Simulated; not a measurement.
# Phonon-limited resistivity of CoPtO2 (R-3m)

Wanted: the electron–phonon coupling λ, α²F(ω) and the phonon-limited resistivity of CoPtO2 (R-3m), on meshes from cheap to dear.

Program: an electronic-structure code. Level of theory: DFT PBE, scalar-relativistic, plane waves, PAW. Results are calculated unless marked as measured.

**Measured values to reproduce.**

For PtCoO2 (single crystal microstructured by focused ion beam), “Nearly-free electrons in a 5d delafossite oxide metal” (2015, arxiv:1510.02439) gives, by four-probe a.c. transport: in-plane resistivity at 300 K (in-plane resistivity at room temperature) 2.1 μΩ cm.

Report form: the programs' logs are mostly left out.

**1. The structure**

It takes space group R-3m (No. 166, trigonal). The conventional cell has a = 2.825 Å, b = 2.825 Å, c = 17.818 Å, α = 90.00°, β = 90.00°, γ = 120.00°. Nearest to Co lie 6 O at 1.90 Å. Pt has 2 O at 2.00 Å nearest. Nearest to O lie 3 Co at 1.90 Å and 1 Pt at 2.00 Å. Farther neighbours and most contacts between anions are not listed.

**2. Relaxing cell and atoms**

The structure is brought to rest under this functional.

File input.yaml:

```yaml
crystal:
  lattice:
    - [1.4122699173, 0.8153744169, 5.9393891094]
    - [-1.4122699173, 0.8153744169, 5.9393891094]
    - [0.0, -1.6307488338, 5.9393891094]
  atoms:
    - { symbol: Co, position: [0.5, 0.5, 0.5] }
    - { symbol: Pt, position: [0.0, 0.0, 0.0] }
    - { symbol: O, position: [0.88775597, 0.88775597, 0.88775597] }
    - { symbol: O, position: [0.11224403, 0.11224403, 0.11224403] }
kpoints:
  mp_grid: { grid: [12, 12, 12] }
hamiltonian:
  xc: pbe
scf:
  occupations: { method: gaussian, width: 0.1 }
output:
  forces: true
  stress: true
  eigenvalues: true
  write_density: true
  write_potential: true
  elf: true
  volumetric_format: npy
relax:
  adjacent_minimum: "off"
  f_tol: 0.005
  max_steps: 80
  cell: { stress_tol: 0.05 }
```

Run with:

```sh
dft run input.yaml --threads 4 --pin off --max-ram 16384MiB --backend cpu --events-out ev --progress --plain --runs-dir out
```

Run time: 23 s. Hardware: 4 threads of Arm Neoverse V2, shared host; peak memory 0.53 GiB.

This run has no spin polarisation although its electron count is odd.

Relaxation path:

| step | energy less that of the first step (eV) | largest force component (eV/Å) | pressure (GPa) | volume (Å³) |
| --- | --- | --- | --- | --- |
| 1 | 0.0000 | 0.0378 | 6.30 | 41.04 |
| 2 | -0.0141 | 0.1360 | 1.71 | 41.80 |
| 3 | -0.0150 | 0.0692 | 0.23 | 42.04 |
| 4 | -0.0151 | 0.0058 | 0.00 | 42.07 |
| 5 | -0.0151 | 0.0002 | 0.00 | 42.07 |
| 6* | -0.0201 | 0.0010 | 0.20 | 42.07 |
| 7 | -0.0200 | 0.0002 | 0.01 | 42.10 |
| 8* | -0.0202 | 0.0001 | 0.01 | 42.10 |

Relaxation steps marked * repeat the geometry before them on a plane-wave basis chosen anew for their cell, so energy and pressure can jump there.

Forces are held to the 12 operations that the run works with; a distortion that breaks them can't arise in this run.

| conventional cell, symmetrised | before | after | change |
| --- | --- | --- | --- |
| a (Å) | 2.825 | 2.853 | +1.0 % |
| b (Å) | 2.825 | 2.853 | +1.0 % |
| c (Å) | 17.818 | 17.921 | +0.6 % |
| volume (Å³/atom) | 10.26 | 10.53 | +2.6 % |

This step gave:

* pressure: 0.01130 GPa
* volume per atom: 10.53 Å³
* metallic on mesh: yes
* gap on the k-mesh: 0 eV

ELF in the ac plane of the conventional cell at fractional y = 0.000, with atoms of Co and Pt and O within 0.2 Å of it. It is the smooth field of the valence electrons, not physical close to the nuclei.

Ten even steps from '0' (0.02) to '9' (0.80), each cell a mean:
```
66664322234666
66542100113456
67996310137997
66642112113566
00012233321100
00013566642100
00111222221110
22233445443322
22233444433222
00011223221100
21123567652112
98632223222369
87422244322257
11113566643111
00111222221110
22233444443322
22233444443222
00011223221100
00013567653100
11111222221111
78863211124787
78986310137997
55432111112445
77764333335677
```
Columns run along a (2.9 Å), rows up along c (17.9 Å), edges of the conventional cell, whose origin can differ from the input's. Atoms in or near the plane, at fractional coordinates: Co at (0.00, 0.50), Pt at (0.00, 0.00), O at (0.00, 0.89), O at (0.00, 0.11).

Valence density in the ac plane of the conventional cell at fractional y = 0.000, with atoms of Co and Pt and O within 0.2 Å of it. It is the smooth field of the valence electrons, not physical close to the nuclei.

Values in e/Å³, 24 rows by 14 columns, each cell a mean:
```
 7  6  5  3  1  0  0  0  0  1  1  3  5  6
 2  1  1  1  0  0  0  0  0  0  0  1  1  1
 6  5  3  1  1  0  0  0  0  0  1  2  4  6
 2  2  1  1  0  1  1  1  1  0  0  1  1  2
 0  0  0  0  0  1  1  1  1  1  0  0  0  0
 0  0  0  0  0  0  1  1  0  0  0  0  0  0
 0  0  0  0  0  0  0  0  0  0  0  0  0  0
 0  0  0  0  1  1  1  1  1  1  1  0  0  0
 0  0  0  0  1  1  1  1  1  1  0  0  0  0
 0  0  0  0  0  0  0  0  0  0  0  0  0  0
 1  1  0  0  0  0  1  1  0  0  0  0  0  1
27 18  7  2  1  0  0  0  0  0  1  3  9 21
16 11  4  1  1  0  0  0  0  0  1  2  5 12
 0  0  0  0  0  0  0  0  0  0  0  0  0  0
 0  0  0  0  0  0  0  0  0  0  0  0  0  0
 0  0  0  0  1  1  1  1  1  1  1  0  0  0
 0  0  0  0  1  1  1  1  1  1  0  0  0  0
 0  0  0  0  0  0  0  0  0  0  0  0  0  0
 0  0  0  0  0  0  1  1  1  0  0  0  0  0
 0  0  0  0  0  1  1  1  1  1  0  0  0  0
 3  3  2  1  1  0  1  1  0  0  1  1  2  3
 6  5  3  1  1  0  0  0  0  0  1  2  3  5
 1  1  1  1  0  0  0  0  0  0  0  1  1  1
 9  8  6  3  1  1  0  0  0  1  2  4  7  8
```
Columns run along a (2.9 Å), rows up along c (17.9 Å), edges of the conventional cell, whose origin can differ from the input's. Atoms in or near the plane, at fractional coordinates: Co at (0.00, 0.50), Pt at (0.00, 0.00), O at (0.00, 0.89), O at (0.00, 0.11).

Electrostatic potential energy in the ac plane of the conventional cell at fractional y = 0.000, with atoms of Co and Pt and O within 0.2 Å of it. With pseudopotentials it is smooth inside the atoms' cores, unlike the true potential.

Ten even steps from '_' (-45 eV) to '@' (19 eV), each cell a mean:
```
____..==##%%@@@@@@%%**--..__
****%%@@@@@@@@@@@@@@@@%%##**
..::--##@@@@@@@@@@@@@@**--..
**####%%%%%%######%%%%%%##**
@@@@@@@@@@%%%%##%%%%@@@@@@@@
@@@@@@@@@@@@@@@@@@@@@@@@@@@@
@@@@@@@@@@@@@@@@@@@@@@@@@@@@
@@@@@@@@%%##******##%%@@@@@@
@@@@@@@@%%####**##%%%%@@@@@@
@@@@@@@@@@@@@@@@@@@@@@@@@@@@
%%%%%%@@@@@@@@@@@@@@@@@@%%%%
____::==##%%@@@@@@%%**==..__
..::--++%%@@@@@@@@%%##++--::
@@@@@@@@@@@@@@@@@@@@@@@@@@@@
@@@@@@@@@@@@@@@@@@@@@@@@@@@@
@@@@@@@@%%##**++**##%%@@@@@@
@@@@@@@@%%####**##%%%%@@@@@@
@@@@@@@@@@@@@@@@@@@@@@@@@@@@
@@@@@@@@@@@@@@@@@@@@@@@@@@@@
@@@@@@@@%%%%######%%@@@@@@@@
==++**%%%%%%%%%%%%%%%%%%**++
..::==##@@@@@@@@@@@@@@**==::
****##%%@@@@@@@@@@@@@@%%##**
______::**%%@@@@@@%%++::____
```
Columns run along a (2.9 Å; values clipped at the 3rd and 97th percentile), rows up along c (17.9 Å), edges of the conventional cell, whose origin can differ from the input's. Atoms in or near the plane, at fractional coordinates: Co at (0.00, 0.50), Pt at (0.00, 0.00), O at (0.00, 0.89), O at (0.00, 0.11).

The largest force is now 1.4e-4 eV/Å and the largest stress component 0.015 GPa.

**3. Tight relaxation**

Residual forces and stress shift phonon frequencies, so the cell is relaxed again, with tight thresholds and the mesh and smearing of this input.

File input.yaml:

```yaml
crystal:
  lattice:
    - [1.4264126123, 0.8235397057, 5.9737343069]
    - [-1.4264126123, 0.8235397057, 5.9737343069]
    - [0.0, -1.6470794113, 5.9737343069]
  atoms:
    - { symbol: Co, position: [0.5, 0.5, 0.5] }
    - { symbol: Pt, position: [0.0, 0.0, 0.0] }
    - { symbol: O, position: [0.8876363433, 0.8876363433, 0.8876363433] }
    - { symbol: O, position: [0.1123636567, 0.1123636567, 0.1123636567] }
kpoints:
  mp_grid: { grid: [12, 12, 12] }
hamiltonian:
  xc: pbe
scf:
  occupations: { method: methfessel_paxton, width: 0.2 }
output:
  forces: true
  stress: true
  eigenvalues: true
relax:
  adjacent_minimum: "off"
  f_tol: 0.001
  max_steps: 60
  cell: { stress_tol: 0.01 }
```

Wall time 14 s (4 threads); peak memory 0.52 GiB; 55 s of CPU time.

Little changed from the start: no atom moved by 0.005 Å and no cell edge by 0.1 %.

This step gave:

| Item | Value |
| --- | --- |
| pressure | -0.002098 GPa |

The largest force is now 2.9e-6 eV/Å and the largest stress component 0.0024 GPa, small enough for phonons.

**4. Phonons: q 2×2×2, k 6×6×6**

Couplings are defined for a stable lattice alone, so phonons come first.

File input.yaml:

```yaml
crystal:
  lattice:
    - [1.4266605111, 0.8236828302, 5.9721940425]
    - [-1.4266605111, 0.8236828302, 5.9721940425]
    - [0.0, -1.6473656603, 5.9721940425]
  atoms:
    - { symbol: Co, position: [0.5, 0.5, 0.5] }
    - { symbol: Pt, position: [0.0, 0.0, 0.0] }
    - { symbol: O, position: [0.8876309617, 0.8876309617, 0.8876309617] }
    - { symbol: O, position: [0.1123690383, 0.1123690383, 0.1123690383] }
kpoints:
  mp_grid: { grid: [6, 6, 6] }
hamiltonian:
  xc: pbe
scf:
  occupations: { method: methfessel_paxton, width: 0.2 }
output:
  eigenvalues: true
phonons:
  method: dfpt
  qmesh: [2, 2, 2]
  temperatures: { t_max: 1000, t_step: 50 }
  qpath:
    path:
      - [[0.0, 0.0, 0.0], [0.5, 0.5, 0.5], [0.82065212, 0.17934788, 0.5]]
      - [[0.5, -0.17934788, 0.17934788], [0.5, 0.0, 0.0], [0.0, 0.0, 0.0], [0.33967394, -0.33967394, 0.0]]
      - [[0.66032606, 0.0, 0.33967394], [0.5, 0.0, 0.5], [0.0, 0.0, 0.0]]
    npoints: 10
```

It took 2.3 min on 4 threads; peak memory 0.89 GiB.

This step gave:

- zero point energy: 0.2972 eV/cell
- share of imaginary modes in the plain interpolation between solved wavevectors: 0
- highest frequency, solved or plainly interpolated: 675.5 cm⁻¹
- Debye temperature (second moment): 832 K

Solved on the 2×2×2 mesh alone; all other wavevectors are interpolated. Phonon branches along the path, in cm⁻¹:

```
     point  branch 1  branch 2  branch 3  branch 4  branch 9  branch 10  branch 11  branch 12
         Γ         0         0         0       159       645        645        669        673
   halfway        41        41        98       136       630        630        665        675
         T        87        87        89        89       609        609        662        675
   halfway       107       132       158       211       587        597        644        665
        H2       146       147       170       310       558        587        641        644
jump to H0       146       147       170       310       558        587        641        644
   halfway       128       162       167       303       554        574        626        661
         L       116       164       169       274       557        575        617        672
   halfway        91       110       131       209       610        616        643        672
         Γ         0         0         0       159       645        645        669        673
   halfway       104       122       138       237       602        614        638        669
        S0       146       148       170       310       556        586        643        643
jump to S2       146       148       170       310       556        586        643        643
   halfway       125       153       170       311       568        605        630        665
         F       112       154       169       281       576        615        624        676
   halfway        94       113       133       206       606        625        642        671
         Γ         0         0         0       159       645        645        669        673
```

Lowest modes at the softest wavevector of the mesh. Modes at q = (0.500, 0.500, 0.500), with each element's share of the kinetic energy:

| mode | frequency (cm⁻¹) | Co % | Pt % | O % |
| --- | --- | --- | --- | --- |
| 1 | 86.6 | 70 | 0 | 30 |
| 2 | 86.6 | 70 | 0 | 30 |
| 3 | 88.9 | 0 | 99 | 1 |
| 4 | 88.9 | 0 | 99 | 1 |
| 5 | 146.6 | 0 | 97 | 3 |
| 6 | 255.9 | 84 | 0 | 16 |

Displacements in mode 2 (86.6 cm⁻¹), the largest set to 1, in the home cell:
```
Co1  0.00 -1.00  0.00
Pt2  0.00  0.00  0.00
O3   0.00  0.90  0.00
O4   0.00  0.90  0.00
```

Displacements in mode 4 (88.9 cm⁻¹), the largest set to 1, in the home cell (x, y, z of the real part, then of the imaginary part):
```
Co1  0.00  0.00  0.00  0.00  0.00  0.00
Pt2 -0.21  1.00  0.00  0.39  0.08  0.00
O3   0.05 -0.24  0.00 -0.09 -0.02  0.00
O4  -0.05  0.24  0.00  0.09  0.02  0.00
```

Among the solved wavevectors the lowest mode, translations apart, is 86.6 cm⁻¹, so these are real on this k mesh.

**5. Coupling and resistivity: q 2×2×2, k 6×6×6, scattering 12×12×12**

The cheapest meshes give a first estimate and the cost of a run.

Edit input.yaml of step 4 so:

```diff
@@ -28 +28,6 @@
     npoints: 10
+  electrical_resistivity:
+    mesh: [12, 12, 12]
+    temperatures: [20.0, 50.0, 80.0, 100.0, 150.0, 200.0, 273.0, 300.0, 400.0, 500.0, 600.0, 800.0]
+  superconductivity: { mesh: [12, 12, 12], eliashberg_equations: false }
+  electron_occupations: "off"
```

It took 3.9 min on 4 threads; peak memory 1.1 GiB; 15 min of CPU time.

Numbers from this step:

| Property | Result |
| --- | --- |
| resistivity at 300 K | 58.99 μΩ cm, mean of the axes |
| coupling constant λ | 0.0701 |
| density of states at the Fermi level | 0.3032 states/eV a spin and cell |
| log mean phonon energy ħω_log | 17.49 meV |
| transport coupling constant λ_tr | 0.08425, 0.08425, 0.0522 (xx, yy, zz) |
| Drude plasma energy | 5.331, 5.331, 0.5095 eV (xx, yy, zz) |
| resistivity times mean free path | 13.02, 13.02, 621.8 × 10⁻¹⁶ Ω m² (xx, yy, zz) |
| second-moment phonon energy ħω₂ | 24.55 meV |

The Eliashberg function α²F has structure finer than the step of the table below, so its rows give means over 2.5 meV, whole bins alone (the curve runs from 0.327 to 83.4 meV). Peaks (meV: height): α²F 15.38: 0.0968, 18.65: 0.0735; α²F tr 15.38: 0.122, 18.65: 0.0481.

The Eliashberg function α²F by phonon energy; means over each step:

| phonon energy (meV) | α²F | α²F tr |
| --- | --- | --- |
| 2.5 | 4.8e-5 | 1.9e-5 |
| 5.0 | 2.6e-4 | 2.2e-4 |
| 7.5 | 0.00113 | 0.00109 |
| 10.0 | 0.00528 | 0.00617 |
| 12.5 | 0.0227 | 0.0269 |
| 15.0 | 0.0755 | 0.0895 |
| 17.5 | 0.0557 | 0.0476 |
| 20.0 | 0.0363 | 0.0279 |
| 22.5 | 7.5e-4 | 7.7e-4 |
| 25.0 | 5.1e-4 | 6.6e-4 |
| 27.5 | 6.2e-4 | 8.3e-4 |
| 30.0 | 8.2e-4 | 0.00110 |
| 32.5 | 0.00396 | 0.00455 |
| 35.0 | 0.00641 | 0.00724 |
| 37.5 | 0.00560 | 0.00732 |
| 40.0 | 0.00137 | 0.00163 |
| 42.5 | 8.8e-4 | 8.9e-4 |
| 45.0 | 8.9e-4 | 9.0e-4 |
| 47.5 | 0.00182 | 0.00207 |
| 50.0 | 0.00180 | 0.00226 |
| 52.5 | 4.1e-5 | 6.5e-5 |
| 55.0 | 0 | 0 |
| 57.5 | 7.5e-6 | 7.5e-6 |
| 60.0 | 0.00123 | 0.00108 |
| 62.5 | 0.00308 | 0.00391 |
| 65.0 | 0.00414 | 0.00505 |
| 67.5 | 0.00212 | 0.00239 |
| 70.0 | 0.00374 | 0.00538 |
| 72.5 | 0.00357 | 0.00422 |
| 75.0 | 0.00460 | 0.00550 |
| 77.5 | 0.00849 | 0.0104 |
| 80.0 | 0.00616 | 0.00648 |

By its own test the run is not converged in the mesh. λ = 0.0701 and 59.0 μΩ cm at 300 K. The run's own test puts 306 % between its two finest meshes on the component of the resistivity at 300 K that moves most, so it is not converged. By the run's own test λ moves by 110 % between its two finest scattering meshes.

(Continued in part 2 of 2.)

[Logs are printed without paths, hosts, clocks, repeated set-up lines and the standing remarks that a program may print on its own settings, such as how far it seeks lower states.]

[Hosts, paths, dates, database ids (printed as entryN), source tags and the programs' standing remarks are cut or masked in the printed files.]
